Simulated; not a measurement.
# Magnetic state of BaMn2As2 from several starts

Does BaMn2As2 prefer parallel or opposed moments?

Calculated with an electronic-structure code; PBEsol; plane-wave spin-polarised DFT, collinear, default PAW files, self-consistent single point.

**What experiment says.**

For BaMn2As2 (literature sample), “Short- and long-range magnetic order in LaMnAsO” (2015, arxiv:1512.07085) quotes earlier work: moment (ordered moment per Mn at low temperature) 3.88 ± 0.04 μB [literature value in a comparison table; exact low temperature not stated].

Report form: the programs' logs are mostly left out.

**1. The structure**

Symmetry: I4/mmm, No. 139, tetragonal system. Conventional cell: a = 4.264 Å, b = 4.264 Å, c = 13.381 Å, α = 90.00°, β = 90.00°, γ = 90.00°. Nearest to Ba lie 8 As at 3.54 Å. Nearest to Mn lie 4 As at 2.61 Å. Nearest to As lie 4 Mn at 2.61 Å and 4 Ba at 3.54 Å. Farther neighbours are not listed.

**2. Start 1: ferro ++**

The density is converged from the given moments; the state reached depends on that start.

All moments start parallel, the simplest order.

File input.yaml:

```yaml
crystal:
  lattice:
    - [-2.1318397545, 2.1318397545, 6.6904855244]
    - [2.1318397545, -2.1318397545, 6.6904855244]
    - [2.1318397545, 2.1318397545, -6.6904855244]
  atoms:
    - { symbol: Ba, position: [0.0, 0.0, 0.0] }
    - { symbol: Mn, position: [0.75, 0.25, 0.5], spin: 3.5 }
    - { symbol: Mn, position: [0.25, 0.75, 0.5], spin: 3.5 }
    - { symbol: As, position: [0.63807672, 0.63807672, 0.0] }
    - { symbol: As, position: [0.36192328, 0.36192328, 0.0] }
magnetization:
  spin_polarized: true
kpoints:
  mp_grid: { grid: [12, 12, 12] }
hamiltonian:
  xc: pbesol
scf:
  occupations: { method: fermi_dirac, width: 0.05 }
  lower_state_search: "off"
checkpoint:
  write: ground.run
  compress: false
  write_wavefunctions: false
  write_every: 100000
```

Started as:

```console
dft run input.yaml --threads 8 --pin off --max-ram 15360MiB --backend cpu --events-out ev --progress --plain --runs-dir out
```

Elapsed: 19 s, on 8 threads of Intel Xeon at 2.70GHz, shared host; peak memory 1.5 GiB; 2.3 min of CPU time.

Site moment by atom:

| atom | site moment (μB) |
| --- | --- |
| Ba1 | 0.05 |
| Mn2 | 3.60 |
| Mn3 | 3.60 |
| As4 | -0.06 |
| As5 | -0.06 |

The run ends ferromagnetic, with moments up to 3.60 μB.

**3. Run 2 (antiferro +−)**

Now an order with opposed moments, at the same cutoff and smearing.

Changes to input.yaml since step 2:

```diff
@@ -8,3 +8,3 @@
     - { symbol: Mn, position: [0.75, 0.25, 0.5], spin: 3.5 }
-    - { symbol: Mn, position: [0.25, 0.75, 0.5], spin: 3.5 }
+    - { symbol: Mn, position: [0.25, 0.75, 0.5], spin: -3.5 }
     - { symbol: As, position: [0.63807672, 0.63807672, 0.0] }
```

Run time: 36 s. Hardware: 8 threads; peak memory 1.5 GiB; 4.5 min of CPU time.

Site moment by atom:

| atom | site moment (μB) |
| --- | --- |
| Ba1 | 0.00 |
| Mn2 | 3.68 |
| Mn3 | -3.68 |
| As4 | 0.00 |
| As5 | 0.00 |

The run ends antiferromagnetic, with moments up to 3.68 μB, 149 meV an atom below the first run in free energy.

**4. Start 3: antiferro q=(0,1/2,0) +−+−**

Wavevectors q are in fractions of the reciprocal vectors of the first cell as typed.

The cell is doubled to 10 atoms to hold this order.

input.yaml, the sections that differ from step 3:

```yaml
crystal:
  lattice:
    - [-2.1318397545, 2.1318397545, 6.6904855244]
    - [4.263679509, -4.263679509, 13.3809710488]
    - [2.1318397545, 2.1318397545, -6.6904855244]
  atoms:
    - { symbol: Ba, position: [0.0, 0.0, 0.0] }
    - { symbol: Ba, position: [0.0, 0.5, 0.0] }
    - { symbol: Mn, position: [0.75, 0.125, 0.5], spin: 3.5 }
    - { symbol: Mn, position: [0.75, 0.625, 0.5], spin: -3.5 }
    - { symbol: Mn, position: [0.25, 0.375, 0.5], spin: 3.5 }
    - { symbol: Mn, position: [0.25, 0.875, 0.5], spin: -3.5 }
    - { symbol: As, position: [0.63807672, 0.31903836, 0.0] }
    - { symbol: As, position: [0.63807672, 0.81903836, 0.0] }
    - { symbol: As, position: [0.36192328, 0.18096164, 0.0] }
    - { symbol: As, position: [0.36192328, 0.68096164, 0.0] }
kpoints:
  mp_grid: { grid: [12, 6, 12] }
# magnetization, hamiltonian, scf, checkpoint: as in step 3
```

The job ended after 60 s (8 threads; peak memory 5.5 GiB; 7.6 min of CPU time).

Site moment by atom:

```
atom  site moment (μB)
 Ba1              0.00
 Ba2              0.00
 Mn3              3.68
 Mn4             -3.68
 Mn5              3.68
 Mn6             -3.68
 As7              0.00
 As8              0.00
 As9              0.00
As10              0.00
```

The run ends antiferromagnetic, with moments up to 3.68 μB, 78.2 meV an atom below the first run in free energy.

**5. Run 4 (antiferro q=(0,0,1/2) +−+−)**

This order needs a doubled cell of 10 atoms.

This run holds the same structure in another cell (b 14.677 → 7.338 Å, c 7.338 → 14.677 Å).

input.yaml, the sections that differ from step 4:

```yaml
crystal:
  lattice:
    - [-2.1318397545, 2.1318397545, 6.6904855244]
    - [2.1318397545, -2.1318397545, 6.6904855244]
    - [4.263679509, 4.263679509, -13.3809710488]
  atoms:
    - { symbol: Ba, position: [0.0, 0.0, 0.0] }
    - { symbol: Ba, position: [0.0, 0.0, 0.5] }
    - { symbol: Mn, position: [0.75, 0.25, 0.25], spin: 3.5 }
    - { symbol: Mn, position: [0.75, 0.25, 0.75], spin: -3.5 }
    - { symbol: Mn, position: [0.25, 0.75, 0.25], spin: 3.5 }
    - { symbol: Mn, position: [0.25, 0.75, 0.75], spin: -3.5 }
    - { symbol: As, position: [0.63807672, 0.63807672, 0.0] }
    - { symbol: As, position: [0.63807672, 0.63807672, 0.5] }
    - { symbol: As, position: [0.36192328, 0.36192328, 0.0] }
    - { symbol: As, position: [0.36192328, 0.36192328, 0.5] }
kpoints:
  mp_grid: { grid: [12, 12, 6] }
# magnetization, hamiltonian, scf, checkpoint: as in step 4
```

Run time: 41 s. Hardware: 8 threads; peak memory 4.1 GiB; 5.1 min of CPU time.

The run ends antiferromagnetic, with moments up to 3.68 μB, 97.6 meV an atom below the first run in free energy.

**6. Energies of the orders**

Lowest of the starts tried; no proof of the ground state. Ranking, by row:

```
               typed order        final state  order kept  energy over the lowest (meV an atom)  energy (meV a magnetic atom)  largest moment (μB)  net moment (μB a cell)  atoms
              antiferro +-  antiferromagnetic         yes                                     0                             0                3.677                       0      5
antiferro q=(0,0,1/2) +-+-  antiferromagnetic         yes                                 51.83                         129.6                3.684                       0     10
antiferro q=(0,1/2,0) +-+-  antiferromagnetic         yes                                 71.29                         178.2                 3.68                       0     10
                  ferro ++      ferromagnetic         yes                                 149.4                         373.6                3.603                   7.791      5
```

**7. Do the couplings give these energies?**

Couplings from a run on the lowest state (constrained moments), the nearest shells, then any above a tenth of the largest J:

```csv
pair,distance (Å),mean J (meV),range within the shell (meV)
Mn–Mn,3.01,-51.8,0
Mn–Mn,4.26,-20.0,0
Mn–Mn,6.03,0.00498,0
Mn–Mn,6.69,-6.45,0
Mn–Mn,6.74,0.0868,0
Mn–Mn,7.34,-1.13,0
Mn–Mn,7.93,-0.853,1.4
Mn–Mn,8.53,0.468,0
```

With E = −Σ J e·e over ordered pairs, summed pair by pair out to 11.25 Å, the orders cost (meV a magnetic atom):

```csv
typed order,self-consistent,from the couplings
antiferro +-,0.0,0.0
"antiferro q=(0,0,1/2) +-+-",129.6,59.4
"antiferro q=(0,1/2,0) +-+-",178.2,139.6
ferro ++,373.6,449.6
```

**8. Results**

```
lowest state found                : antiferromagnetic (typed antiferro +−)
largest site moment in that state : 3.68 μB
net moment a cell in that state   : 0 μB
next state                        : antiferromagnetic, 130 meV a magnetic atom higher
```

In words: Of the runs that finished, the antiferromagnetic state from the start «antiferro +−» lies lowest, with moments up to 3.68 μB, 130 meV a magnetic atom below the next, another antiferromagnetic state. The moments on Mn change by no more than 3 % between the orders, so they keep their size. The couplings rank the orders as the self-consistent runs do; the largest miss is 76.0 meV, on an order at 374 meV.

What this leaves open: Only free energies at a smearing of 0.05 eV are compared; with states at the Fermi level the differences shift at zero width. Only 4 distinct end states were reached, which is no proof of the ground state: further patterns and wavevectors are not in the ranking. Computed site moments are spin alone, inside a sphere; measured ones hold the orbital part as well. The cell is a computed entry of a database, at its computed volume; whether it is the phase that this substance takes at low temperature was not checked, so the results belong to this structure alone. The program's own search for lower states was off in the run that this rests on.

Computed beside measured:

| quantity | measured | PBEsol |
| --- | --- | --- |
| moment (Mn) (μB) | 3.88 | 3.68 (-5.2 %) |

Measured values from arxiv:1512.07085 (2015).

Verdict: The moment is off by -5.2 %. No cell relaxation is part of this session.

[Logs and program files are shortened in this print: banners, set-up blocks, solver, clock and traceback lines can be left out without a mark of their own.]

[Logs are printed without paths, hosts, clocks, repeated set-up lines and the standing remarks that a program may print on its own settings, such as how far it seeks lower states.]

[Hosts, paths, dates, database ids (printed as entryN), source tags and the programs' standing remarks are cut or masked in the printed files.]

[Where a cell is said to come from a database of computed structures, the database is the Materials Project.]
